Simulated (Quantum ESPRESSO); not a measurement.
**Collinear magnetic orders of SrMn2P2 with Quantum ESPRESSO**

Does SrMn2P2 prefer parallel or opposed moments, or none?

Program: Quantum ESPRESSO 7.5. Level of theory: PBE; plane waves with GBRV 1.5 PBE potentials, no spin-orbit coupling. Results are calculated unless marked as measured.

## Step 1: Starting point

The structure is trigonal, space group P-3m1 (No. 164). Conventional cell: a = 3.852 Å, b = 3.852 Å, c = 7.126 Å, α = 90.00°, β = 90.00°, γ = 120.00°. Nearest to Sr lie 6 P at 3.06 Å. Mn has 4 P at 2.27 to 2.32 Å nearest. Nearest to P lie 4 Mn at 2.27 to 2.32 Å and 3 Sr at 3.06 Å. Farther neighbours are not listed.

The cell comes from Materials Project 2023-11-01, a database of computed structures, and need not be the stable phase.

## Step 2: Run 1 (ferro ++)

The signs are those of the starting moments on the seeded atoms, the atoms that are given a moment.

Contents of pw.in:

```
&CONTROL
  calculation = 'scf'
  prefix = 'pwscf'
  outdir = './tmp'
  pseudo_dir = './pseudo'
  disk_io = 'nowf'
/
&SYSTEM
  ibrav = 0
  celldm(1) = 8
  nat = 5
  ntyp = 3
  ecutwfc = 40
  ecutrho = 280
  nbnd = 38
  occupations = 'smearing'
  smearing = 'fd'
  degauss = 0.0110248
  nspin = 2
  starting_magnetization(1) = 0
  starting_magnetization(2) = 0.2333
  starting_magnetization(3) = 0
/
&ELECTRONS
  conv_thr = 1d-08
  electron_maxstep = 150
  mixing_beta = 0.3
/
ATOMIC_SPECIES
Sr     87.6200 sr_pbe_v1.uspp.F.UPF
Mn     54.9380 mn_pbe_v1.5.uspp.F.UPF
P      30.9738 p_pbe_v1.5.uspp.F.UPF
CELL_PARAMETERS alat
   0.9098384949881    0.0000000000000    0.0000000000000
  -0.4549192474941    0.7879432500050    0.0000000000000
   0.0000000000000    0.0000000000000    1.6832137829217
ATOMIC_POSITIONS crystal
Sr      0.0000000000    0.0000000000    0.0000000000
Mn      0.6666666700    0.3333333300    0.3877740000
Mn      0.3333333300    0.6666666700    0.6122260000
P       0.6666666700    0.3333333300    0.7059410000
P       0.3333333300    0.6666666700    0.2940590000
K_POINTS automatic
14 14 6 0 0 0
```

Started as:

```sh
> OMP_NUM_THREADS=1 mpirun -n 8 pw.x -nk 8 -in pw.in > pw.out
```

The log of the run:

```text
Program PWSCF v.7.5 starts

     Message from routine setup:
     using ibrav=0 with symmetry is DISCOURAGED, use correct ibrav instead

     K-points division:     npool     =       8
     Subspace diagonalization in iterative solution of the eigenvalue problem:

     G-vector sticks info
     --------------------
     sticks:   dense  smooth     PW     G-vecs:    dense   smooth      PW
     Sum        1027     583    169                49013    21181    3413

     Using Slab Decomposition

     bravais-lattice index     =            0
     lattice parameter (alat)  =       8.0000  a.u.
     unit-cell volume          =     617.8293 (a.u.)^3
     number of atoms/cell      =            5
     number of atomic types    =            3
     number of electrons       =        50.00
     number of Kohn-Sham states=           38
     kinetic-energy cutoff     =      40.0000  Ry
     charge density cutoff     =     280.0000  Ry
     scf convergence threshold =      1.0E-08
     mixing beta               =       0.3000
     number of iterations used =            8  plain     mixing
     Exchange-correlation=  SLA  PW   PBX  PBC
                           (   1   4   3   4   0   0   0)

     celldm(1)=   8.000000  celldm(2)=   0.000000  celldm(3)=   0.000000
     celldm(4)=   0.000000  celldm(5)=   0.000000  celldm(6)=   0.000000

     crystal axes: (cart. coord. in units of alat)
               a(1) = (   0.909838   0.000000   0.000000 )
               a(2) = (  -0.454919   0.787943   0.000000 )
               a(3) = (   0.000000   0.000000   1.683214 )

     reciprocal axes: (cart. coord. in units 2 pi/alat)
               b(1) = (  1.099096  0.634563 -0.000000 )
               b(2) = (  0.000000  1.269127  0.000000 )
               b(3) = (  0.000000 -0.000000  0.594102 )

     PseudoPot. # 1 for Sr read from file:
     sr_pbe_v1.uspp.F.UPF
     Pseudo is Ultrasoft + core correction, Zval = 10.0
     Generated by new atomic code, or converted to UPF format
     Using radial grid of  883 points,  6 beta functions with:
                l(1) =   0
                l(2) =   0
                l(3) =   1
                l(4) =   1
                l(5) =   2
                l(6) =   2
     Q(r) pseudized with  6 coefficients,  rinner =    1.400   1.400   1.400
                                                       1.400   1.400

     PseudoPot. # 2 for Mn read from file:
     mn_pbe_v1.5.uspp.F.UPF
     Pseudo is Ultrasoft + core correction, Zval = 15.0
     Generated by new atomic code, or converted to UPF format
     Using radial grid of  859 points,  6 beta functions with:
                l(1) =   0
                l(2) =   0
                l(3) =   1
                l(4) =   1
                l(5) =   2
                l(6) =   2
     Q(r) pseudized with  8 coefficients,  rinner =    0.950   0.950   0.950
                                                       0.950   0.950

     PseudoPot. # 3 for P  read from file:
     p_pbe_v1.5.uspp.F.UPF
     Pseudo is Ultrasoft + core correction, Zval =  5.0
     Generated by new atomic code, or converted to UPF format
     Using radial grid of  903 points,  6 beta functions with:
                l(1) =   0
                l(2) =   0
                l(3) =   1
                l(4) =   1
                l(5) =   2
                l(6) =   2
     Q(r) pseudized with  8 coefficients,  rinner =    1.300   1.300   1.300
                                                       1.300   1.300

     atomic species   valence    mass     pseudopotential
     Sr               10.00    87.62000     Sr( 1.00)
     Mn               15.00    54.93800     Mn( 1.00)
     P                 5.00    30.97380     P ( 1.00)

     Starting magnetic structure
     atomic species   magnetization
     Sr              0.000
     Mn              0.233
     P               0.000

     12 Sym. Ops., with inversion, found

   Cartesian axes

     site n.     atom                  positions (alat units)
         1        Sr     tau(   1) = (   0.0000000   0.0000000   0.0000000  )
         2        Mn     tau(   2) = (   0.4549193   0.2626477   0.6527065  )
         3        Mn     tau(   3) = (  -0.0000000   0.5252955   1.0305072  )
         4        P      tau(   4) = (   0.4549193   0.2626477   1.1882496  )
         5        P      tau(   5) = (  -0.0000000   0.5252955   0.4949642  )

     number of k points=   128  Fermi-Dirac smearing, width (Ry)=  0.0110

     Number of k-points >= 100: set verbosity='high' to print them.

     Dense  grid:    49013 G-vectors     FFT dimensions: (  40,  40,  72)

     Smooth grid:    21181 G-vectors     FFT dimensions: (  30,  30,  60)

     Check: negative core charge=   -0.000028
     Generating pointlists ...
     new r_m :   0.2977 (alat units)  2.3818 (a.u.) for type    1
     new r_m :   0.2209 (alat units)  1.7673 (a.u.) for type    2
     new r_m :   0.2209 (alat units)  1.7673 (a.u.) for type    3

     Initial potential from superposition of free atoms

     starting charge      48.9659, renormalised to      50.0000

     negative rho (up, down):  3.295E-02 3.296E-02
     Starting wfcs are   47 randomized atomic wfcs

     Self-consistent Calculation

     iteration #  1     ecut=    40.00 Ry     beta= 0.30
     Davidson diagonalization with overlap
     ethr =  1.00E-02,  avg # of iterations =  3.9

     negative rho (up, down):  3.270E-02 3.272E-02

     total energy              =    -523.38316669 Ry
     estimated scf accuracy    <       1.92808353 Ry

     total magnetization       =     4.76 Bohr mag/cell
     absolute magnetization    =     5.12 Bohr mag/cell

     iteration #  2     ecut=    40.00 Ry     beta= 0.30
     Davidson diagonalization with overlap
     ethr =  3.86E-03,  avg # of iterations =  2.4

     negative rho (up, down):  3.268E-02 3.270E-02

     total energy              =    -523.54915763 Ry
     estimated scf accuracy    <       1.75206018 Ry

     total magnetization       =     4.46 Bohr mag/cell
     absolute magnetization    =     5.14 Bohr mag/cell

     iteration #  3     ecut=    40.00 Ry     beta= 0.30
     Davidson diagonalization with overlap
     ethr =  3.50E-03,  avg # of iterations =  1.2

     negative rho (up, down):  3.274E-02 3.276E-02

     total energy              =    -523.79513107 Ry
     estimated scf accuracy    <       0.39011201 Ry

     total magnetization       =     4.98 Bohr mag/cell
     absolute magnetization    =     5.48 Bohr mag/cell

     [... further iterations left out ...]

     iteration # 11     ecut=    40.00 Ry     beta= 0.30
     Davidson diagonalization with overlap
     ethr =  6.52E-09,  avg # of iterations =  3.0

     negative rho (up, down):  3.330E-02 3.337E-02

     total energy              =    -523.84250050 Ry
     estimated scf accuracy    <       0.00000177 Ry

     total magnetization       =     4.19 Bohr mag/cell
     absolute magnetization    =     4.75 Bohr mag/cell

     iteration # 12     ecut=    40.00 Ry     beta= 0.30
     Davidson diagonalization with overlap
     ethr =  3.54E-09,  avg # of iterations =  2.3

     negative rho (up, down):  3.331E-02 3.337E-02

     total energy              =    -523.84250169 Ry
     estimated scf accuracy    <       0.00000027 Ry

     total magnetization       =     4.19 Bohr mag/cell
     absolute magnetization    =     4.75 Bohr mag/cell

     iteration # 13     ecut=    40.00 Ry     beta= 0.30
     Davidson diagonalization with overlap
     ethr =  5.31E-10,  avg # of iterations =  2.8

     negative rho (up, down):  3.331E-02 3.337E-02

     total energy              =    -523.84250189 Ry
     estimated scf accuracy    <       0.00000010 Ry

     total magnetization       =     4.19 Bohr mag/cell
     absolute magnetization    =     4.75 Bohr mag/cell

     iteration # 14     ecut=    40.00 Ry     beta= 0.30
     Davidson diagonalization with overlap
     ethr =  1.96E-10,  avg # of iterations =  2.5

     negative rho (up, down):  3.331E-02 3.337E-02

     Magnetic moment per site  (integrated on atomic sphere of radius R)
     atom   1 (R=0.298)  charge=  8.0875  magn=  0.0014
     atom   2 (R=0.221)  charge= 12.8275  magn=  1.9996
     atom   3 (R=0.221)  charge= 12.8275  magn=  1.9996
     atom   4 (R=0.221)  charge=  2.6690  magn= -0.0860
     atom   5 (R=0.221)  charge=  2.6690  magn= -0.0860

     End of self-consistent calculation

     Number of k-points >= 100: set verbosity='high' to print the bands.

     the Fermi energy is    10.9506 ev

!    total energy              =    -523.84250198 Ry
     estimated scf accuracy    <          7.0E-09 Ry
     smearing contrib. (-TS)   =      -0.02021547 Ry
     internal energy E=F+TS    =    -523.82228651 Ry

     The total energy is F=E-TS. E is the sum of the following terms:
     one-electron contribution =    -349.19271640 Ry
     hartree contribution      =     193.86353764 Ry
     xc contribution           =     -83.47318030 Ry
     ewald contribution        =    -285.01992744 Ry

     total magnetization       =     4.19 Bohr mag/cell
     absolute magnetization    =     4.75 Bohr mag/cell

     convergence has been achieved in  14 iterations

=------------------------------------------------------------------------------=
   JOB DONE.
=------------------------------------------------------------------------------=
```

Run time: 2.1 min. Hardware: 8 MPI ranks of Intel Xeon at 2.70GHz, shared host; peak memory 1.3 GiB; 16 min of CPU time.

Spin moment in the atom's sphere by atom:

```csv
atom,spin moment in the atom's sphere (μB)
Sr1,0.00
Mn2,2.00
Mn3,2.00
P4,-0.09
P5,-0.09
```

This step gave:

```
smearing term TS       : 0.2750 eV
magnetization          : 4.187 μB
absolute magnetization : 4.745 μB
final state            : ferromagnetic
```

## Step 3: Start 2: antiferro q=(0,1/2,0) +−−+

The cell is doubled to 10 atoms to hold this order. The wavevector q is in fractions of the reciprocal vectors of the crystal's primitive cell, as the cells of these inputs are built from it; moments change sign between cells as cos(2π q·R).

Contents of pw.in:

```
&CONTROL
  calculation = 'scf'
  prefix = 'pwscf'
  outdir = './tmp'
  pseudo_dir = './pseudo'
  disk_io = 'nowf'
/
&SYSTEM
  ibrav = 0
  celldm(1) = 8
  nat = 10
  ntyp = 4
  ecutwfc = 40
  ecutrho = 280
  nbnd = 64
  occupations = 'smearing'
  smearing = 'fd'
  degauss = 0.0110248
  nspin = 2
  starting_magnetization(1) = 0
  starting_magnetization(2) = 0.2333
  starting_magnetization(3) = -0.2333
  starting_magnetization(4) = 0
/
&ELECTRONS
  conv_thr = 2d-08
  electron_maxstep = 150
  mixing_beta = 0.3
/
ATOMIC_SPECIES
Sr     87.6200 sr_pbe_v1.uspp.F.UPF
Mn1    54.9380 mn_pbe_v1.5.uspp.F.UPF
Mn2    54.9380 mn_pbe_v1.5.uspp.F.UPF
P      30.9738 p_pbe_v1.5.uspp.F.UPF
CELL_PARAMETERS alat
   0.9098384949881    0.0000000000000    0.0000000000000
  -0.9098384949881    1.5758865000100    0.0000000000000
   0.0000000000000    0.0000000000000    1.6832137829217
ATOMIC_POSITIONS crystal
Sr      0.0000000000    0.0000000000    0.0000000000
Sr      0.0000000000    0.5000000000    0.0000000000
Mn1     0.6666666700    0.1666666650    0.3877740000
Mn2     0.6666666700    0.6666666650    0.3877740000
Mn2     0.3333333300    0.3333333350    0.6122260000
Mn1     0.3333333300    0.8333333350    0.6122260000
P       0.6666666700    0.1666666650    0.7059410000
P       0.6666666700    0.6666666650    0.7059410000
P       0.3333333300    0.3333333350    0.2940590000
P       0.3333333300    0.8333333350    0.2940590000
K_POINTS automatic
14 7 6 0 0 0
```

The log of the run:

```text
[banner, memory and clock lines left out]
Program PWSCF v.7.5 starts

     Message from routine setup:
     using ibrav=0 with symmetry is DISCOURAGED, use correct ibrav instead

     bravais-lattice index     =            0
     lattice parameter (alat)  =       8.0000  a.u.
     unit-cell volume          =    1235.6586 (a.u.)^3
     number of atoms/cell      =           10
     number of atomic types    =            4
     number of electrons       =       100.00
     number of Kohn-Sham states=           64
     kinetic-energy cutoff     =      40.0000  Ry
     charge density cutoff     =     280.0000  Ry
     scf convergence threshold =      2.0E-08
     mixing beta               =       0.3000
     number of iterations used =            8  plain     mixing
     Exchange-correlation=  SLA  PW   PBX  PBC
                           (   1   4   3   4   0   0   0)

     celldm(1)=   8.000000  celldm(2)=   0.000000  celldm(3)=   0.000000
     celldm(4)=   0.000000  celldm(5)=   0.000000  celldm(6)=   0.000000

     crystal axes: (cart. coord. in units of alat)
               a(1) = (   0.909838   0.000000   0.000000 )
               a(2) = (  -0.909838   1.575887   0.000000 )
               a(3) = (   0.000000   0.000000   1.683214 )

     reciprocal axes: (cart. coord. in units 2 pi/alat)
               b(1) = (  1.099096  0.634563 -0.000000 )
               b(2) = (  0.000000  0.634563  0.000000 )
               b(3) = (  0.000000 -0.000000  0.594102 )

     PseudoPot. # 1 for Sr read from file:
     sr_pbe_v1.uspp.F.UPF
     Pseudo is Ultrasoft + core correction, Zval = 10.0

     PseudoPot. # 2 for Mn read from file:
     mn_pbe_v1.5.uspp.F.UPF
     Pseudo is Ultrasoft + core correction, Zval = 15.0

     PseudoPot. # 3 for Mn read from file:
     mn_pbe_v1.5.uspp.F.UPF
     Pseudo is Ultrasoft + core correction, Zval = 15.0

     PseudoPot. # 4 for P  read from file:
     p_pbe_v1.5.uspp.F.UPF
     Pseudo is Ultrasoft + core correction, Zval =  5.0

     atomic species   valence    mass     pseudopotential
     Sr               10.00    87.62000     Sr( 1.00)
     Mn1              15.00    54.93800     Mn( 1.00)
     Mn2              15.00    54.93800     Mn( 1.00)
     P                 5.00    30.97380     P ( 1.00)

     Starting magnetic structure
     atomic species   magnetization
     Sr              0.000
     Mn1             0.233
     Mn2            -0.233
     P               0.000

      4 Sym. Ops., with inversion, found

   Cartesian axes

     site n.     atom                  positions (alat units)
         1        Sr     tau(   1) = (   0.0000000   0.0000000   0.0000000  )
         2        Sr     tau(   2) = (  -0.4549192   0.7879433   0.0000000  )
         3        Mn1    tau(   3) = (   0.4549193   0.2626477   0.6527065  )
         4        Mn2    tau(   4) = (   0.0000000   1.0505910   0.6527065  )
         5        Mn2    tau(   5) = (  -0.0000000   0.5252955   1.0305072  )
         6        Mn1    tau(   6) = (  -0.4549193   1.3132388   1.0305072  )
         7        P      tau(   7) = (   0.4549193   0.2626477   1.1882496  )
         8        P      tau(   8) = (   0.0000000   1.0505910   1.1882496  )
         9        P      tau(   9) = (  -0.0000000   0.5252955   0.4949642  )
        10        P      tau(  10) = (  -0.4549193   1.3132388   0.4949642  )

     number of k points=   176  Fermi-Dirac smearing, width (Ry)=  0.0110

     Number of k-points >= 100: set verbosity='high' to print them.

     Dense  grid:    97887 G-vectors     FFT dimensions: (  40,  80,  72)

     Smooth grid:    42273 G-vectors     FFT dimensions: (  30,  60,  60)

     Check: negative core charge=   -0.000028
     Generating pointlists ...
     new r_m :   0.2977 (alat units)  2.3818 (a.u.) for type    1
     new r_m :   0.2209 (alat units)  1.7673 (a.u.) for type    2
     new r_m :   0.2209 (alat units)  1.7673 (a.u.) for type    3
     new r_m :   0.2209 (alat units)  1.7673 (a.u.) for type    4

     Initial potential from superposition of free atoms

     starting charge      97.9317, renormalised to     100.0000

     negative rho (up, down):  6.591E-02 6.591E-02
     Starting wfcs are   94 randomized atomic wfcs

     Self-consistent Calculation

     iteration #  1     ecut=    40.00 Ry     beta= 0.30
     Davidson diagonalization with overlap
     ethr =  1.00E-02,  avg # of iterations =  2.7

     negative rho (up, down):  6.545E-02 6.545E-02

     total energy              =   -1047.05589373 Ry
     estimated scf accuracy    <       3.10904007 Ry

     total magnetization       =     0.00 Bohr mag/cell
     absolute magnetization    =    11.65 Bohr mag/cell

     iteration #  2     ecut=    40.00 Ry     beta= 0.30
     Davidson diagonalization with overlap
     ethr =  3.11E-03,  avg # of iterations =  2.2

     negative rho (up, down):  6.541E-02 6.541E-02

     total energy              =   -1047.34311786 Ry
     estimated scf accuracy    <       1.74911504 Ry

     total magnetization       =    -0.00 Bohr mag/cell
     absolute magnetization    =    11.27 Bohr mag/cell

     [... further iterations left out ...]

     iteration # 18     ecut=    40.00 Ry     beta= 0.30
     Davidson diagonalization with overlap
     ethr =  6.98E-11,  avg # of iterations =  4.2

     negative rho (up, down):  6.673E-02 6.673E-02

     total energy              =   -1047.68594997 Ry
     estimated scf accuracy    <       0.00000002 Ry

     total magnetization       =     0.00 Bohr mag/cell
     absolute magnetization    =    10.81 Bohr mag/cell

     iteration # 19     ecut=    40.00 Ry     beta= 0.30
     Davidson diagonalization with overlap
     ethr =  2.15E-11,  avg # of iterations =  3.1

     negative rho (up, down):  6.673E-02 6.673E-02

     Magnetic moment per site  (integrated on atomic sphere of radius R)
     atom   1 (R=0.298)  charge=  8.0848  magn= -0.0070
     atom   2 (R=0.298)  charge=  8.0848  magn=  0.0070
     atom   3 (R=0.221)  charge= 12.8230  magn=  2.2827
     atom   4 (R=0.221)  charge= 12.8229  magn= -2.2821
     atom   5 (R=0.221)  charge= 12.8229  magn= -2.2821
     atom   6 (R=0.221)  charge= 12.8230  magn=  2.2827
     atom   7 (R=0.221)  charge=  2.6835  magn= -0.0036
     atom   8 (R=0.221)  charge=  2.6835  magn=  0.0036
     atom   9 (R=0.221)  charge=  2.6835  magn=  0.0036
     atom  10 (R=0.221)  charge=  2.6835  magn= -0.0036

     End of self-consistent calculation

     Number of k-points >= 100: set verbosity='high' to print the bands.

     the Fermi energy is    10.9880 ev

!    total energy              =   -1047.68595000 Ry
     estimated scf accuracy    <          3.9E-09 Ry
     smearing contrib. (-TS)   =      -0.04641129 Ry
     internal energy E=F+TS    =   -1047.63953871 Ry

     The total energy is F=E-TS. E is the sum of the following terms:
     one-electron contribution =    -698.19413293 Ry
     hartree contribution      =     387.69910013 Ry
     xc contribution           =    -167.10465102 Ry
     ewald contribution        =    -570.03985488 Ry

     total magnetization       =     0.00 Bohr mag/cell
     absolute magnetization    =    10.81 Bohr mag/cell

     convergence has been achieved in  19 iterations
```

It took 16 min on 8 MPI ranks; peak memory 3.2 GiB; 2.2 h of CPU time.

Spin moment in the atom's sphere by atom:

```csv
atom,spin moment in the atom's sphere (μB)
Sr1,-0.01
Sr2,0.01
Mn3,2.28
Mn4,-2.28
Mn5,-2.28
Mn6,2.28
P7,0.00
P8,0.00
P9,0.00
P10,0.00
```

Read from the output:

| Item | Value |
| --- | --- |
| smearing term TS | 0.6315 eV |
| magnetization | 0 μB |
| absolute magnetization | 10.81 μB |
| final state | antiferromagnetic |

(Continued in part 2 of 2.)

[Logs and program files are shortened in this print: banners, set-up blocks, solver, clock and traceback lines can be left out without a mark of their own.]

[Logs are printed without paths, hosts, clocks, repeated set-up lines and the standing remarks that a program may print on its own settings, such as how far it seeks lower states.]

[Hosts, paths, dates, database ids (printed as entryN), source tags and the programs' standing remarks are cut or masked in the printed files.]

[Where a cell is said to come from a database of computed structures, the database is the Materials Project.]
